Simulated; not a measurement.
**Charge state 0 of V_Si in ThSiO4 (I4_1/amd)**

Aim: the structure, spin and electronic states of V_Si in ThSiO4 (I4_1/amd) with charge 0. The model is a cell of 48 host atoms with 1 Si taken out.

Method: plane-wave PAW DFT, PBEsol; relaxation and single points of a defect supercell.

Report form: the programs' logs are mostly left out.

## Step 1: The structure

The cell holds 47 atoms: 8 Th, 7 Si and 32 O. Cell: a = 9.515 Å, b = 9.515 Å, c = 10.083 Å, α = 58.0°, β = 58.0°, γ = 64.0°. It derives from ThSiO4 (space group I4_1/amd). Nearest the centre at fractional (0.500, 0.500, 0.500): O30 at 1.64 Å, O17 at 1.64 Å, O46 at 1.64 Å, O33 at 1.64 Å, Th4 at 3.15 Å, Th2 at 3.15 Å, O37 at 3.49 Å, O40 at 3.49 Å.

The host's dielectric constants go in as inputs: (3.70, 3.70, 3.93) for the electrons alone, (13.47, 13.47, 11.97) with the ions, from a response run on this crystal (DFPT, PBEsol) at that run's own cell.

The cell's shortest repeat is 9.5 Å.

## Step 2: Relaxing the atoms, PBEsol

Each atom starts 0.05 Å or so off its site in a random direction: a symmetric start keeps its symmetry, and would miss off-centre moves and Jahn–Teller distortions. Forces are taken at the zone centre alone.

A first try with fixed occupations did not converge (80 cycles in all, 12 s). This run has a Fermi–Dirac width of 0.01 eV.

File q0.relax_smeared/input.yaml:

```yaml
crystal:
  lattice:
    - [0.0, 7.12975487, 6.30160584]
    - [7.12975487, 0.0, 6.30160584]
    - [7.12975487, 7.12975487, 0.0]
  atoms:
    - { symbol: Th, position: [0.0, 0.0, 0.5] }
    - { symbol: Th, position: [0.25, 0.25, 0.75] }
    - { symbol: Th, position: [0.5, 0.5, 0.0] }
    - { symbol: Th, position: [0.75, 0.75, 0.25] }
    - { symbol: Th, position: [0.125, 0.625, 0.375] }
    - { symbol: Th, position: [0.375, 0.875, 0.625] }
    - { symbol: Th, position: [0.625, 0.125, 0.875] }
    - { symbol: Th, position: [0.875, 0.375, 0.125] }
    - { symbol: Si, position: [0.0, 0.0, 0.0] }
    - { symbol: Si, position: [0.25, 0.25, 0.25] }
    - { symbol: Si, position: [0.75, 0.75, 0.75] }
    - { symbol: Si, position: [0.125, 0.625, 0.875] }
    - { symbol: Si, position: [0.375, 0.875, 0.125] }
    - { symbol: Si, position: [0.625, 0.125, 0.375] }
    - { symbol: Si, position: [0.875, 0.375, 0.625] }
    - { symbol: O, position: [0.24484005, 0.42207044, 0.25515995] }
    - { symbol: O, position: [0.49484005, 0.67207044, 0.50515995] }
    - { symbol: O, position: [0.74484005, 0.92207044, 0.75515995] }
    - { symbol: O, position: [0.99484005, 0.17207044, 0.00515995] }
    - { symbol: O, position: [0.11984005, 0.79707044, 0.70292956] }
    - { symbol: O, position: [0.36984005, 0.04707044, 0.95292956] }
    - { symbol: O, position: [0.61984005, 0.29707044, 0.20292956] }
    - { symbol: O, position: [0.86984005, 0.54707044, 0.45292956] }
    - { symbol: O, position: [0.04707044, 0.36984005, 0.63015995] }
    - { symbol: O, position: [0.29707044, 0.61984005, 0.88015995] }
    - { symbol: O, position: [0.54707044, 0.86984005, 0.13015995] }
    - { symbol: O, position: [0.79707044, 0.11984005, 0.38015995] }
    - { symbol: O, position: [0.17207044, 0.99484005, 0.82792956] }
    - { symbol: O, position: [0.42207044, 0.24484005, 0.07792956] }
    - { symbol: O, position: [0.67207044, 0.49484005, 0.32792956] }
    - { symbol: O, position: [0.92207044, 0.74484005, 0.57792956] }
    - { symbol: O, position: [0.07792956, 0.25515995, 0.24484005] }
    - { symbol: O, position: [0.32792956, 0.50515995, 0.49484005] }
    - { symbol: O, position: [0.57792956, 0.75515995, 0.74484005] }
    - { symbol: O, position: [0.82792956, 0.00515995, 0.99484005] }
    - { symbol: O, position: [0.20292956, 0.88015995, 0.29707044] }
    - { symbol: O, position: [0.45292956, 0.13015995, 0.54707044] }
    - { symbol: O, position: [0.70292956, 0.38015995, 0.79707044] }
    - { symbol: O, position: [0.95292956, 0.63015995, 0.04707044] }
    - { symbol: O, position: [0.13015995, 0.45292956, 0.86984005] }
    - { symbol: O, position: [0.38015995, 0.70292956, 0.11984005] }
    - { symbol: O, position: [0.63015995, 0.95292956, 0.36984005] }
    - { symbol: O, position: [0.88015995, 0.20292956, 0.61984005] }
    - { symbol: O, position: [0.00515995, 0.82792956, 0.17207044] }
    - { symbol: O, position: [0.25515995, 0.07792956, 0.42207044] }
    - { symbol: O, position: [0.50515995, 0.32792956, 0.67207044] }
    - { symbol: O, position: [0.75515995, 0.57792956, 0.92207044] }
  host:
    repeats: [1, 1, 1]
    atoms:
      - { symbol: Th, position: [0.0, 0.0, 0.5] }
      - { symbol: Th, position: [0.25, 0.25, 0.75] }
      # ... 46 more atoms of the perfect host
basis:
  ecutwfc: 420
  xc_grid: 2
hamiltonian:
  xc: pbesol
kpoints:
  mp_grid: { grid: [1, 1, 1] }
scf:
  occupations: { method: fermi_dirac, width: 0.01 }
  max_iter: 80
output:
  forces: true
  charged_corrections:
    epsilon: [3.7, 3.7, 3.93]
    static_epsilon: [13.47, 13.47, 11.97]
    defect_position: [0.5, 0.5, 0.5]
relax:
  f_tol: 0.02
  max_steps: 80
  random_displacement: { amplitude: 0.05, seed: 458 }
checkpoint:
  write: "../q0.relax_smeared.run"
  compress: false
  write_wavefunctions: true
  write_every: 100000
```

The run is started by

```console
dft run input.yaml --threads 4 --pin off --max-ram 7536MiB --backend cpu --events-out ev --progress --plain --runs-dir out
```

Run time: 28 s. Hardware: 4 threads of Arm Neoverse V2, shared host; peak memory 0.72 GiB; 1.7 min of CPU time.

Relaxation path:

```csv
step,energy less that of the first step (eV),largest force component (eV/Å)
1,0.0000,2.9006
2,-1.1063,1.9140
3,-1.7762,0.7554
4,-1.8963,0.2234
5,-1.9328,0.0679
6,-1.9362,0.0286
7,-1.9364,0.0032
```

The atoms that moved most (Å, from the sites as typed, ahead of the random displacement, the mean shift of all atoms taken out):

```csv
atom,dx,dy,dz,length
O17,0.103,0.000,0.167,0.196
O46,-0.001,0.103,-0.167,0.196
O33,0.000,-0.102,-0.167,0.195
O30,-0.102,0.000,0.166,0.195
Th5,0.000,0.091,-0.023,0.094
Th8,0.091,0.000,0.023,0.094
Th7,0.000,-0.090,-0.023,0.093
Th6,-0.090,0.000,0.023,0.093
```

The largest force component ends at 0.0032 eV/Å, within the tolerance of 0.02 eV/Å. The energy fell by 1.94 eV, counted from the randomly displaced start.

The atoms nearest to the centre after the run:

```csv
atom,distance (Å)
O17,1.828
O33,1.830
O46,1.830
O30,1.834
Th2,3.087
Th4,3.089
O40,3.501
O26,3.505
O23,3.506
O37,3.507
```

## Step 3: Single point on the relaxed structure

This run also reports how far each state near the gap is spread.

File q0.point/input.yaml:

```yaml
crystal:
  checkpoint: "../q0.relax_smeared.run"
  host: checkpoint
basis:
  ecutwfc: 420
  xc_grid: 2
hamiltonian:
  xc: pbesol
kpoints:
  mp_grid: { grid: [1, 1, 1] }
scf:
  occupations: { method: fermi_dirac, width: 0.01 }
  max_iter: 80
output:
  forces: true
  eigenvalues: true
  charged_corrections:
    epsilon: [3.7, 3.7, 3.93]
    static_epsilon: [13.47, 13.47, 11.97]
    defect_position: [0.5, 0.5, 0.5]
  eigenstates: { localisation: true }
  populations: true
  band_densities: [{ bands: [v1, v1] }, { bands: [c1, c1] }]
  write_density: true
  write_potential: true
  volumetric_format: npy
checkpoint:
  read: "../q0.relax_smeared.run"
  write: "../q0.point.run"
  compress: false
  write_wavefunctions: false
  write_every: 100000
```

Run time: 3.6 s. Hardware: 4 threads; peak memory 0.72 GiB; 12 s of CPU time.

States next to the filling edge at the first k-point, on the run's own zero (eigenstates.tsv). The participation number counts the atoms that a state is spread over, of 47; bands count from 0.

```csv
spin,band,energy (eV),occupation,participation,largest share on,share
both,152,6.795,2.00,19.8,O28,0.08
both,153,7.011,2.00,16.1,O18,0.09
both,154,7.011,2.00,16.1,O34,0.09
both,155,7.093,2.00,9.5,O33,0.16
both,156,7.107,2.00,27.7,O17,0.06
both,157,7.124,2.00,20.7,O30,0.09
both,158,7.275,0.00,11.5,O17,0.18
both,159,7.275,0.00,11.5,O33,0.18
both,160,12.396,0.00,20.9,Th1,0.11
both,161,12.610,0.00,7.0,Th3,0.24
both,162,12.651,0.00,12.1,Th3,0.15
```

Under PBEsol at the zone centre alone, the highest filled state is spread over 21 of 47 atoms, and the lowest empty one, 0.15 eV above it, is spread over 12 of 47 atoms.

Löwdin populations of the atoms near the centre, and their excess over far atoms of the same element, which can also hold differences between inequivalent host sites (the log counts sites from 0):

```csv
atom,distance from the centre (Å),electrons,excess
O17,1.83,6.315,-0.306
O33,1.83,6.315,-0.306
O46,1.83,6.315,-0.306
O30,1.83,6.315,-0.306
Th2,3.09,10.832,0.038
Th4,3.09,10.832,0.038
O40,3.50,6.589,-0.032
O26,3.51,6.589,-0.032
```

Smooth density of the highest filled band in the ac plane at fractional y = 0.500, through the centre, with atoms of Th and O within 0.45 Å of it.

Values in units of 1e-2 Å⁻³, 13 rows by 16 columns, each cell a mean:
```
0.0 0.0 0.0 0.0 0.0 0.0 0.0 0.0 0.0 0.0 0.0 0.2 1.2 0.5 0.0 0.0
0.0 0.1 0.6 0.1 0.0 0.1 0.1 0.1 0.0 0.0 0.0 0.1 0.9 1.1 0.2 0.0
0.0 0.0 0.3 0.1 0.0 0.0 0.0 0.0 0.0 0.1 0.1 0.0 0.0 0.1 0.1 0.0
0.0 0.0 0.0 0.0 0.0 0.0 0.0 0.0 0.0 0.0 0.1 0.1 0.0 0.0 0.0 0.0
0.0 0.0 0.0 0.2 0.2 0.0 0.0 0.1 0.1 0.0 0.0 0.0 0.0 0.0 0.0 0.0
0.1 0.0 0.1 1.0 4.6 0.9 0.0 0.0 0.1 0.0 0.0 0.0 0.0 0.1 0.0 0.0
0.0 0.0 0.3 0.2 3.9 9.1 0.6 0.0 0.0 0.0 0.0 0.0 0.0 0.6 0.4 0.0
0.0 0.0 0.1 0.2 0.3 3.1 1.5 0.2 0.1 0.1 0.2 0.3 0.0 0.0 0.0 0.0
0.0 0.0 0.0 0.0 0.0 0.1 0.2 0.1 0.1 0.7 4.6 8.4 1.3 0.1 0.0 0.0
0.0 0.1 0.6 0.7 0.1 0.0 0.0 0.0 0.0 0.2 3.1 4.9 1.3 0.2 0.0 0.0
0.0 0.0 0.4 1.6 0.5 0.0 0.0 0.0 0.0 0.0 0.1 0.2 0.1 0.2 0.0 0.0
0.0 0.0 0.0 0.1 0.2 0.0 0.0 0.0 0.0 0.0 0.0 0.0 0.1 0.3 0.1 0.1
0.0 0.0 0.0 0.0 0.0 0.0 0.0 0.0 0.0 0.0 0.0 0.0 0.0 0.0 0.0 0.0
```
Columns run along a (9.5 Å), rows up along c (10.1 Å). Atoms in or near the plane, at fractional coordinates: Th at (0.50, 0.00), O at (0.87, 0.45), O at (0.69, 0.31), O at (0.31, 0.50), O at (0.13, 0.87).

Smooth density of the lowest empty band in the ac plane at fractional y = 0.500, through the centre, with atoms of Th and O within 0.45 Å of it.

Ten steps, logarithmic in the rise over the least value, from '_' (0.00 Å⁻³) to '@' (0.39 Å⁻³), each cell a mean:
```
......________________________________________________
::----::______________________________________________
..--++--______________________________________________
__..::::--::__________________________________________
______::==--..________________________________________
______..::::..________________________________________
______________________________________________________
______________________________________________________
______________....____________________________________
________....::--==::__________________________________
________..--++++##**--..________________....__....____
________..--**@@@@@@**--________________..::--::==--..
______..__..++%%@@##**==..________________::==--====::
..____..::....==++==----..____::----::..____::--::--::
________..::..__::::..________::++##**==..____..____..
____________..________________..++%%@@##--____________
________________________________..==%%%%**::__________
__________________________________::**@@%%++::________
____________________________________--++**++--..______
______________________________________..::::..________
__________________________________________..__________
________________________________________..::::..______
__________________________________________......______
______________________________________________________
```
Columns run along a (9.5 Å), rows up along c (10.1 Å). Atoms in or near the plane, at fractional coordinates: Th at (0.50, 0.00), O at (0.87, 0.45), O at (0.69, 0.31), O at (0.31, 0.50), O at (0.13, 0.87).

Valence density in the ac plane at fractional y = 0.500, through the centre, with atoms of Th and O within 0.45 Å of it. It is the smooth field of the valence electrons, not physical close to the nuclei.

Ten steps, logarithmic in the rise over the least value, from '_' (0.0 e/Å³) to '@' (6.7 e/Å³), each cell a mean:
```
--------::::::--------++****++****====++****++----::::
==++**++==--::----------++********==--==++**++==::::::
--**%%%%**==--::::----::::==++++++==::::--====--::....
::++##@@%%**--::..::::......::------::....::::::..__..
..::++####**==::..__________..::::----::........______
____::--====--..______________..::------::..__________
______..::::....________________..::----::..__________
..______......____________________..::::::::..........
::........::::::..__________________....::::::::..::::
----::..::--++++==::..________________..::--==--::::--
----------==**%%%%++--..______________..::==****==----
--==========**@@@@%%**::________________::==##%%##++--
----++++++==++##@@@@##==..______..______..--**%%%%##==
----==++**++====**##**==..____..::--::....::==**####++
::::--==++++==--------::..__..::==****==::....--==++==
....::--======--::......______::++%%@@%%++--......::::
____..--======--..____________..==##@@@@%%++::..______
____..::==****==::..____________::==##%%%%**--..______
______..==******==::..____________::==++**++--::..____
..______::==++++==--::::....________::--======--::::..
::..______::--====--======--::..____..::==++++====----
--::..______..::::--++******++--......::--++++++++==--
--::::..____......--++********++--::::----==++++++==--
----::::......::::::++****==++**++----==++++========--
```
Columns run along a (9.5 Å), rows up along c (10.1 Å). Atoms in or near the plane, at fractional coordinates: Th at (0.50, 0.00), O at (0.87, 0.45), O at (0.69, 0.31), O at (0.31, 0.50), O at (0.13, 0.87).

## Step 4: One more run at this charge

The first relaxation is repeated from undisplaced atoms, with a change in its input.

File q0.try0/input.yaml:

```yaml
crystal:
  lattice:
    - [0.0, 7.12975487, 6.30160584]
    - [7.12975487, 0.0, 6.30160584]
    - [7.12975487, 7.12975487, 0.0]
  atoms:
    - { symbol: Th, position: [0.0, 0.0, 0.5] }
    - { symbol: Th, position: [0.25, 0.25, 0.75] }
[... 1 atom line left out ...]
    - { symbol: Th, position: [0.75, 0.75, 0.25] }
[... 12 atom lines left out ...]
    - { symbol: O, position: [0.49484005, 0.67207044, 0.50515995] }
[... 5 atom lines left out ...]
    - { symbol: O, position: [0.86984005, 0.54707044, 0.45292956] }
[... 2 atom lines left out ...]
    - { symbol: O, position: [0.54707044, 0.86984005, 0.13015995] }
    - { symbol: O, position: [0.79707044, 0.11984005, 0.38015995] }
[... 2 atom lines left out ...]
    - { symbol: O, position: [0.67207044, 0.49484005, 0.32792956] }
[... 2 atom lines left out ...]
    - { symbol: O, position: [0.32792956, 0.50515995, 0.49484005] }
[... 3 atom lines left out ...]
    - { symbol: O, position: [0.45292956, 0.13015995, 0.54707044] }
[... 2 atom lines left out ...]
    - { symbol: O, position: [0.13015995, 0.45292956, 0.86984005] }
[... 2 atom lines left out ...]
    - { symbol: O, position: [0.88015995, 0.20292956, 0.61984005] }
[... 2 atom lines left out ...]
    - { symbol: O, position: [0.50515995, 0.32792956, 0.67207044] }
    - { symbol: O, position: [0.75515995, 0.57792956, 0.92207044] }
  host:
    repeats: [1, 1, 1]
    atoms:
      - { symbol: Th, position: [0.0, 0.0, 0.5] }
      - { symbol: Th, position: [0.25, 0.25, 0.75] }
      # ... 46 more atoms of the perfect host
basis:
  ecutwfc: 420
  xc_grid: 2
hamiltonian:
  xc: pbesol
kpoints:
  mp_grid: { grid: [1, 1, 1] }
scf:
  occupations: { method: fermi_dirac, width: 0.01 }
  max_iter: 80
output:
  forces: true
  charged_corrections:
    epsilon: [3.7, 3.7, 3.93]
    static_epsilon: [13.47, 13.47, 11.97]
    defect_position: [0.5, 0.5, 0.5]
relax:
  f_tol: 0.02
  max_steps: 40
  escape_saddle: false
```

Run time: 22 s. Hardware: 4 threads; peak memory 0.75 GiB.

The change under test: symmetric start. Keys that steer the run, such as step limits, occupations and the start, can differ too, as the input shows.

The steps of the relaxation:

```csv
step,energy less that of the first step (eV),largest force component (eV/Å)
1,0.0000,2.1733
2,-0.5247,2.0411
3,-0.8327,0.5022
4,-0.9024,0.2735
5,-0.9242,0.1477
6,-0.9274,0.0221
7,-0.9275,0.0438
8,-0.9278,0.0132
```

The run keeps the 8 symmetry operations that it works with, so distortions that break them were not tested.

The atoms that moved most (Å):

```csv
atom,dx,dy,dz,length
O17,0.101,0.000,0.167,0.195
O30,-0.101,0.000,0.167,0.195
O46,0.000,0.101,-0.167,0.195
O33,0.000,-0.101,-0.167,0.195
Th8,0.092,0.000,0.023,0.095
Th5,0.000,0.092,-0.023,0.095
Th6,-0.092,0.000,0.023,0.095
Th7,0.000,-0.092,-0.023,0.095
```

With the change (symmetric start) the relaxation ends 0.000 eV above the first, level with it.

From the caveats of place-levels on the PBEsol run of this state at the zone centre alone, each cut to its opening words:

- charge 0: its only k-point is the zone centre, where a defect's energies can be off by tenths of an eV or more
- charge 0: its alignment with the host at atomic sites is doubtful: the cell is too small to show whether the defect's potential has decayed: take a larger one

The relaxation ends 20 meV an atom lower, with a largest force component of 0.013 eV/Å.

## Step 5: Results

| Property | Result |
| --- | --- |
| charge | 0 |
| total moment | none, the run has no spin polarisation |
| energy over the lowest state of this charge, uncorrected | 0.16 eV |
| energy gained in the first finished relaxation of this state as set up | 1.94 eV, from the randomly displaced start |
| largest displacement from the ideal sites | 0.20 Å |
| atoms nearest to the centre | O 1.83, O 1.83, O 1.83, O 1.83, Th 3.09, Th 3.09 Å |
| highest filled state at the first k-point | spread over 21 of 47 atoms |
| lowest empty state at the first k-point | 0.15 eV above it, spread over 12 of 47 atoms |

**Reading.** At charge 0 the cell relaxes by 1.94 eV from its start (a figure that depends in part on that start) in its first finished relaxation; after the last one (PBEsol) atoms stand up to 0.20 Å from the ideal sites; at the first k-point the highest filled state is spread over 21 of 47 atoms and the lowest empty one lies 0.15 eV above it. place-levels (PBEsol) holds charge 0 at 2 μB (lowest) and 0 μB (0.16 eV over the lowest), and puts (0/−1) at 0.16 eV above the valence top, with a gap of 4.98 eV. Another run of this charge, with another spin or start, lies 0.16 eV lower under PBEsol at the zone centre alone, a margin that sampling or further relaxation can turn. The energy fell by 1.936 eV from the randomly displaced start; against the sites as typed, O17 ends farthest off, by 0.20 Å, once the mean shift is taken out. With the change (symmetric start) the relaxation ends 0.000 eV above the first, level with it. Fixed occupations did not converge here, and a width of 0.01 eV did. Limits: sampling at the zone centre alone can move energies of charged and open-shell states by tenths of an eV or more in cells of this size; PBEsol makes the gap too small and tends to spread out bound carriers; spin–orbit coupling, which can matter with heavy atoms, is left out.

[Logs are printed without paths, hosts, clocks, repeated set-up lines and the standing remarks that a program may print on its own settings, such as how far it seeks lower states.]

[Hosts, paths, dates, database ids (printed as entryN), source tags and the programs' standing remarks are cut or masked in the printed files.]

[A defect's name tells the site on which it was built; relaxed atoms can leave that site.]

[For some hosts the program warned that the k-mesh of the response run may be too coarse for force constants and the static dielectric constant; such warnings are not shown here.]
